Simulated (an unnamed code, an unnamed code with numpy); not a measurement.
# MgO: photoexcited carriers and the lattice, part 3 of 3

Wanted: the softening of MgO under strong photoexcitation. The cell was relaxed beforehand at this level; its volume lies 2.8 % under that of the starting entry.

unnamed code; DFT PBEsol, scalar-relativistic, plane waves, PAW.

So far, lowest on path (cm⁻¹): step 4 (phonons, excited electrons 0 e/cell) -7.44. The relaxed cell has a = 2.909, c = 2.657 Å (conventional setting).

### Step 8. Phonons, excited electrons 0.08 e/cell

Contents of input.yaml:

```yaml
crystal:
  lattice:
    - [2.9089386674, -2.858e-07, 0.0]
    - [-1.4544690862, 2.5192149269, 0.0]
    - [0.0, 0.0, 2.6572080791]
  atoms:
    - { symbol: Mg, position: [0.0, 0.0, 0.0] }
    - { symbol: O, position: [0.3333333333, 0.6666666667, 0.5] }
kpoints:
  mp_grid: { grid: [16, 16, 12] }
hamiltonian:
  xc: pbesol
scf:
  occupations: { method: fermi_dirac, width: 0.1, conduction_electrons: 0.08 }
  n_extra_bands: 8
output:
  eigenvalues: true
phonons:
  method: fd
  supercell: [2, 2, 2]
  temperatures: { t_max: 1000, t_step: 50 }
  qpath:
    path:
      - [[0.0, 0.0, 0.0], [0.5, 0.0, 0.0], [0.33333333, 0.33333333, 0.0], [0.0, 0.0, 0.0], [0.0, 0.0, 0.5], [0.5, 0.0, 0.5], [0.33333333, 0.33333333, 0.5], [0.0, 0.0, 0.5]]
      - [[0.5, 0.0, 0.5], [0.5, 0.0, 0.0]]
      - [[0.33333333, 0.33333333, 0.5], [0.33333333, 0.33333333, 0.0]]
    npoints: 10
```

Command:

```
> dft run input.yaml --threads 4 --pin off --max-ram 8192MiB --backend cpu --events-out ev --progress --plain --runs-dir out
```

Numbers of over 12 decimals in the logs are rounded to 6 here.

Log:

```text
[...]
Crystal: 2 atoms, lattice volume = 19.473 Å³
Basis set: ecut = 420 eV, 393 PW (Γ), exchange–correlation on 40×40×36 points (8 copies of the dense FFT grid, shifted against one another)
Bands: 17, of which v1, the nominal top of the filled ones, is band 8 counted from 1 (7 counted from 0)
Symmetry: 12 space group operations
k-points: 210 of 3072 (time reversal used)
[...]
k-point 39: bands = [... 4 lower, -64.6051, -64.6051, -64.6021, -64.6021, -31.5945, -31.5945, -31.5870, -31.5870, ... 124 higher]
[...]
ASR residual: 4.415e-4 → 0.000e0 eV/Å²; symmetrization residual: 2.405e-4 eV/Å²
  largest component of a force at the reference: 2.6e-17 eV/Å
  ASR residual per site (eV/Å²): 4.42e-4 5.21e-5
  Γ frequencies (cm⁻¹): 0.00 0.00 0.00 318.37 318.37 332.19
[...]
[key lines of the parts left out:]
SCF converged after 2 iterations
Free energy (F): -19798.712007 eV
Fermi energy:    10.502019 (holes 7.927898, electrons 13.076140) eV
```

Elapsed: 2.3 min, on 4 threads of Arm Neoverse V2, shared host; peak memory 2.6 GiB.

No LO-TO term. The phonon branches at the labelled points (cm⁻¹):

```
    point  branch 1  branch 2  branch 3  branch 4  branch 5  branch 6
        Γ         0         0         0       318       318       332
  halfway        51       163       276       293       336       408
        M       116       230       236       349       388       483
  halfway       132       216       281       374       381       468
        K       166       183       345       347       427       429
  halfway        64       201       281       298       349       419
        Γ         0         0         0       318       318       332
  halfway        69        69       276       276       342       446
        A       163       163       186       186       493       529
  halfway       193       238       284       339       458       515
        L       220       280       366       417       446       502
  halfway       256       321       353       411       433       500
        H       314       317       383       387       415       498
  halfway       213       263       298       357       450       512
        A       163       163       186       186       493       529
jump to L       220       280       366       417       446       502
  halfway       224       314       319       367       396       464
        M       116       230       236       349       388       483
jump to H       314       317       383       387       415       498
  halfway       312       326       331       379       409       409
        K       166       183       345       347       427       429
```

The phonon branches as a text plot (rows in cm⁻¹):

```
    518 |                       *******         *****
    496 |                        **    *********   **      *
    474 |     ****             **  **            **  * ****
    452 |    *    * **        *      *  **      *    **     *
    430 |          *  **              **  **  **      *        **
    408 |   *     * *                 *********      *     ****
    386 |  *   ***   *  *    * *            *  *       *******
    364 |     * *** ***     *           **** *  *    ***    *
    342 | ******   *   *** *  *      ***   *  *       * ***  ****
    320 |**       * * *  ****             * ****       *   ****
    298 |  **        * **    *      *    * * * **    ** *
    276 |   *    *     *      *      * **        *            *
    253 |    ** *     * *      *   ** *   *   * *        *
    231 |  *  ***     *            ***   *     * **   *****    *
    209 |    *   **  * *     *  *  *  ***       **** *         *
    187 |          **            ** **           * **           *
    165 |   *      *    *        ***              ***    *      *
    143 |  *      * *    *  *
    121 | *    ***   *          *                         *
     99 |     *
     77 | *  *        *  **   **
     55 |*  *          **
     33 |* *              * **
     11 |**              ***
         Γ     M   K       Γ     A      L   H      A|L   M|H    K
```

On this path the spectrum ends at 529 cm⁻¹ (at A). No branch goes imaginary on this path.

### Step 9. Self-consistent run, excited carriers

input.yaml, the sections that differ from step 8:

```yaml
scf:
  occupations: { method: fermi_dirac, width: 0.1, conduction_electrons: 0.2 }
  n_extra_bands: 8
output:
  forces: true
  stress: true
  eigenvalues: true
  populations: true
# crystal, kpoints, hamiltonian: as in step 8
# phonons: removed
```

Log:

```text
[...]
Crystal: 2 atoms, lattice volume = 19.473 Å³
Basis set: ecut = 420 eV, 393 PW (Γ), exchange–correlation on 40×40×36 points (8 copies of the dense FFT grid, shifted against one another)
Bands: 17, of which v1, the nominal top of the filled ones, is band 8 counted from 1 (7 counted from 0)
Symmetry: 12 space group operations
[...]
k-points: 210 of 3072 (time reversal used)
[...]
k-point 2: bands = [... 4 lower, -9.4246, 5.6560, 7.3374, 7.3374, 12.4159, 20.0050, 24.1812, 24.1812, ... 5 higher]
  k-point 209: bands = [... 4 lower, -7.7125, 4.1814, 5.1344, 5.5171, 14.3643, 18.9090, 21.5963, 22.7648, ... 5 higher]
--- Löwdin populations: 2 sites ---
  site symbol       q [e]
     0     Mg      8.5763
     1      O      7.2698
  spilling = 0.009619 (of n_electrons = 16.000000)
[key lines of the parts left out:]
SCF converged after 8 iterations
Free energy (F): -2474.144010 eV
Fermi energy:    10.698293 (holes 7.552850, electrons 13.843736) eV
P = ⅓ Tr σ = 12.3165 GPa (123.165 kbar)
```

Elapsed: 1.9 s, on 4 threads; peak memory 0.32 GiB; 6.9 s of CPU time.

### Step 10. Phonons, excited electrons 0.2 e/cell

input.yaml, the sections that differ from step 9:

```yaml
output:
  eigenvalues: true
phonons:
  method: fd
  supercell: [2, 2, 2]
  temperatures: { t_max: 1000, t_step: 50 }
  qpath:
    path:
      - [[0.0, 0.0, 0.0], [0.5, 0.0, 0.0], [0.33333333, 0.33333333, 0.0], [0.0, 0.0, 0.0], [0.0, 0.0, 0.5], [0.5, 0.0, 0.5], [0.33333333, 0.33333333, 0.5], [0.0, 0.0, 0.5]]
      - [[0.5, 0.0, 0.5], [0.5, 0.0, 0.0]]
      - [[0.33333333, 0.33333333, 0.5], [0.33333333, 0.33333333, 0.0]]
    npoints: 10
# crystal, kpoints, hamiltonian, scf: as in step 9
```

Log:

```text
[...]
Crystal: 2 atoms, lattice volume = 19.473 Å³
Basis set: ecut = 420 eV, 393 PW (Γ), exchange–correlation on 40×40×36 points (8 copies of the dense FFT grid, shifted against one another)
Bands: 17, of which v1, the nominal top of the filled ones, is band 8 counted from 1 (7 counted from 0)
Symmetry: 12 space group operations
k-points: 210 of 3072 (time reversal used)
[...]
k-point 39: bands = [... 4 lower, -64.5121, -64.5121, -64.5090, -64.5090, -31.4984, -31.4984, -31.4909, -31.4909, ... 124 higher]
[...]
ASR residual: 2.885e-4 → 0.000e0 eV/Å²; symmetrization residual: 2.436e-4 eV/Å²
  largest component of a force at the reference: 3.1e-17 eV/Å
  ASR residual per site (eV/Å²): 2.89e-4 4.63e-5
  Γ frequencies (cm⁻¹): 0.00 0.00 0.00 298.32 298.32 330.37
[...]
[key lines of the parts left out:]
SCF converged after 2 iterations
Free energy (F): -19793.152081 eV
Fermi energy:    10.698288 (holes 7.552841, electrons 13.843735) eV
```

Run time: 2.2 min. Hardware: 4 threads; peak memory 2.6 GiB.

### Step 11. The series

This step: DFT PBEsol, scalar-relativistic, plane waves, PAW (unnamed code with numpy post-processing).

At the cell of the ground state; adiabatic phonons, no LO-TO term. Series, by row:

```
x electrons a cell held in the conduction bands (e/cell)  carriers (cm^-3)  pressure change (GPa)  gap between the band sets (eV)  Fermi level - valence top (eV)  largest force component (eV/Å)  highest Γ mode (cm⁻¹)  lowest optical Γ mode (cm⁻¹)  lowest mode off Γ (cm⁻¹)
                                                       0                 0                  0.003                           3.144                               -                               0                    337                         327.5                       106
                                                    0.02           1.03e21                  1.244                           3.175                               -                               0                  335.4                         325.7                     108.3
                                                    0.08           4.11e21                  4.992                           3.256                               -                               0                  332.2                         318.4                     115.6
                                                     0.2           1.03e22                  12.32                           3.416                               -                               0                  330.4                         298.3                     128.9
```

The frequency by x electrons a cell held in the conduction bands:

```
x electrons a cell held in the conduction bands (e/cell)  highest Γ mode (cm⁻¹)  lowest optical Γ mode (cm⁻¹)  lowest mode off Γ (cm⁻¹)
                                                  0.0000                    337                           328                       106
                                                  0.0200                    335                           326                       108
                                                  0.0800                    332                           318                       116
                                                  0.2000                    330                           298                       129
```

### Step 12. Outcome

```json
{
 "x electrons a cell held in the conduction bands (e/cell), first and last": "0 and 0.2",
 "carriers (cm^-3), first and last": "0 and 1.03e22",
 "pressure change (GPa), first and last": "0.003 and 12.32",
 "gap between the band sets (eV), first and last": "3.144 and 3.416",
 "highest Γ mode (cm⁻¹), first and last": "337 and 330.4",
 "lowest optical Γ mode (cm⁻¹), first and last": "327.5 and 298.3",
 "lowest mode off Γ (cm⁻¹), first and last": "106 and 128.9"
}
```

In words: With 0.2 excited electrons a cell the highest zone-centre frequency falls by 2.0 %. The highest zone-centre frequency goes from 337 to 330 cm⁻¹ at the last point. The lowest frequency off the zone centre on the q-mesh goes from 106 to 129 cm⁻¹ at the last point. At the last point the carriers raise the mean pressure on the clamped cell by 12.3 GPa. Frequencies are ranked by size, not followed by pattern, so where modes cross a single mode can soften far more than these figures show. The ions stay at their ground-state places. The gap column is the Kohn–Sham value and leaves out the change in screened exchange among the carriers. Electrons and holes keep separate Fermi levels, as after a light pulse and before recombination.

[Launcher and loader lines and one remark on files are left out of these logs.]

[Logs are printed without paths, hosts, clocks, repeated set-up lines and the standing remarks that a program may print on its own settings, such as how far it seeks lower states.]

[Hosts, paths, dates, database ids (printed as entryN), source tags and the programs' standing remarks are cut or masked in the printed files.]
